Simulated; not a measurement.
# VGe3: exchange against doping, a fit and a prediction

One exchange coupling of VGe3 was computed for several values of added charge. Fit a simple law to all rows but one, and predict the row left out.

Method: LDA; plane-wave spin-polarised DFT, collinear, default PAW files, exchange couplings from one run's states.

The database entry behind the starting cell is an old determination (1944), so it need not match the best structure at ambient conditions.

In doubt: couplings from runs with rigid moments are approximate, which bears on exchange couplings and what follows from them; warnings of the run leave room for a lower electronic state (in some of the runs), so energies may not be the lowest and differences between runs may mislead.

## 1. The starting structure

The structure is cubic, space group Pm-3n (No. 223). The conventional cell has a = 4.768 Å, b = 4.768 Å, c = 4.768 Å, α = 90.00°, β = 90.00°, γ = 90.00°. Nearest to V lie 12 Ge at 2.67 Å. Ge has 2 Ge at 2.38 Å and 4 V at 2.67 Å nearest. Farther neighbours are not listed.

## 2. The reference run

Contents of input.yaml:

```yaml
crystal:
  lattice:
    - [4.768, 0.0, 0.0]
    - [0.0, 4.768, 0.0]
    - [0.0, 0.0, 4.768]
  atoms:
    - { symbol: V, position: [0.0, 0.0, 0.0], spin: 0.9 }
    - { symbol: V, position: [0.5, 0.5, 0.5], spin: 0.9 }
    - { symbol: Ge, position: [0.25, 0.0, 0.5] }
    - { symbol: Ge, position: [0.5, 0.75, 0.0] }
    - { symbol: Ge, position: [0.75, 0.0, 0.5] }
    - { symbol: Ge, position: [0.5, 0.25, 0.0] }
    - { symbol: Ge, position: [0.0, 0.5, 0.75] }
    - { symbol: Ge, position: [0.0, 0.5, 0.25] }
magnetization:
  spin_polarized: true
kpoints:
  mp_grid: { grid: [8, 8, 8] }
  band_path:
    path:
      - [0.0, 0.0, 0.0]
      - [0.0, 0.5, 0.0]
      - [0.5, 0.5, 0.0]
      - [0.0, 0.0, 0.0]
      - [0.5, 0.5, 0.5]
      - [0.0, 0.5, 0.0]
      - [0.5, 0.5, 0.5]
    npoints: 11
hamiltonian:
  xc: lda
scf:
  occupations: { method: fermi_dirac, width: 0.05 }
  lower_state_search: "off"
output:
  write_bands: true
  eigenstates:
    nscf_kmesh: { grid: [10, 10, 10] }
    top_band: c110
    exchange_couplings: { magnetic: [{ species: V }], moments: rigid }
checkpoint:
  read: ground.run
```

Command:

```console
$ dft run input.yaml --threads 4 --pin off --max-ram 8192MiB --backend cpu --events-out ev --progress --plain --runs-dir out
```

Numbers of over 12 decimals in the logs are rounded to 6 here.

What it wrote:

```text
[...]
k-point 0 ↑: bands = [... 51 lower, 13.9708, 13.9708, 15.6763, 15.6763, 15.6763, 17.3461, 17.3461, 17.3461, ... 9 higher]
  k-point 1 ↑: bands = [... 51 lower, 14.7343, 14.8041, 15.5700, 15.7255, 15.7255, 16.3620, 17.2514, 17.2514, ... 9 higher]
  k-point 2 ↑: bands = [... 51 lower, 15.2734, 15.6592, 15.6592, 15.9491, 15.9491, 16.1982, 17.0345, 17.0345, ... 9 higher]
  k-point 34 ↓: bands = [... 51 lower, 16.4884, 16.4884, 16.4884, 16.4884, 16.4884, 18.6211, 18.6211, 18.6211, ... 9 higher]
[key lines of the parts left out:]
SCF converged after 2 iterations
Magnetization: 2.3206 μB (56.1603 up, 53.8397 down)
Free energy (F): -31013.073832 eV
Fermi energy:    16.474687 eV
```

Elapsed: 54 s, on 4 threads of Arm Neoverse V2, shared host; peak memory 1.2 GiB.

The state is ferromagnetic, the couplings are taken by the formula for rigid moments, and E = −Σ J_ij e_i·e_j over ordered pairs of unit vectors. The series follows the V–V pairs at 4.13 Å that are the strongest in this run. The other runs add or remove electrons against a uniform background charge and converge the same order anew.

## 3. The series

| added electrons n (a cell) | J (meV) | mean-field temperature (K) | largest moment (μB) | cheapest rotation on the mesh | gap |
| --- | --- | --- | --- | --- | --- |
| -0.5 | 7.281 | 405 | 1.08 | not negative | none |
| -0.2 | ? | ? | ? | ? | ? |
| 0 | 5.494 | 299 | 0.94 | not negative | none |
| +0.2 | 4.824 | 262 | 0.88 | not negative | none |

The cheapest rotation is the lowest energy of a small turn of the moments; a negative one marks a state that is not the lowest by its couplings. Wanted: J at added electrons n = -0.2.

## 4. The fit

J follows the band filling; over a short range a straight line is the first thing to try: |J| = a + b n.

| x = n | y = \|J\| | x − x̄ | y − ȳ | fit |
| --- | --- | --- | --- | --- |
| -0.5 | 7.281 | -0.4 | 1.41 | 7.275 |
| 0 | 5.494 | 0.100 | -0.372 | 5.514 |
| 0.2 | 4.824 | 0.3 | -1.04 | 4.810 |

With x̄ = -0.1000 and ȳ = 5.866, least squares gives b = Σ(x − x̄)(y − ȳ)/Σ(x − x̄)² = -3.522 and a = ȳ − b x̄ = 5.514. At x = -0.2 the line gives y = 6.219, so J = 6.22 meV.

## 5. Results

```yaml
j_predicted_by_the_fit: 6.22 meV
j_of_the_withheld_run: 6.21 meV
mean_field_temperature_of_the_withheld_run: 340 K
largest_moment_of_the_withheld_run: 1.00 μB
its_cheapest_rotation_and_gap: not negative, none
```

**Reading.** The fit predicts 6.22 meV, and the withheld run gave 6.21 meV: a miss of under 1 %. The line holds the rows used within 1 % of J. The size of J changes by -3.5 meV for each added electron a cell. At constrained moments the reference run gives 8.11 meV for these pairs.

**Limits.** Couplings at rigid moments can miss size and sign. Doping is by a uniform background charge. Temperatures are mean-field values for classical spins, which lie above the model's own transition. Against total energies, these couplings put the other orders at 41 meV («antiferro q=(0,0,1/2) +−+−», self-consistent 31) a magnetic atom above «ferro ++» (free energies at a smearing of 0.05 eV; pairs out to 10.7 Å, the last 1 Å of which moves the sums by up to 3.1 meV; q in fractions of the reciprocal vectors of the smallest cell). Against total energies, removing the moments altogether costs 31 meV a magnetic atom in free energy at this smearing and 39 meV at zero width, no more than the order of the 39 meV that disordering costs in the model, so a model of fixed moments is doubtful. The cell is a database entry; whether it is the phase that this substance takes at low temperature was not checked, so the results belong to this structure alone. The program's own search for lower states was off in the run that this rests on.

[Logs and program files are shortened in this print: banners, set-up blocks, solver, clock and traceback lines can be left out without a mark of their own.]

[Logs are printed without paths, hosts, clocks, repeated set-up lines and the standing remarks that a program may print on its own settings, such as how far it seeks lower states.]

[Hosts, paths, dates, database ids (printed as entryN), source tags and the programs' standing remarks are cut or masked in the printed files.]

[Where a cell is said to come from a database of computed structures, the database is the Materials Project.]
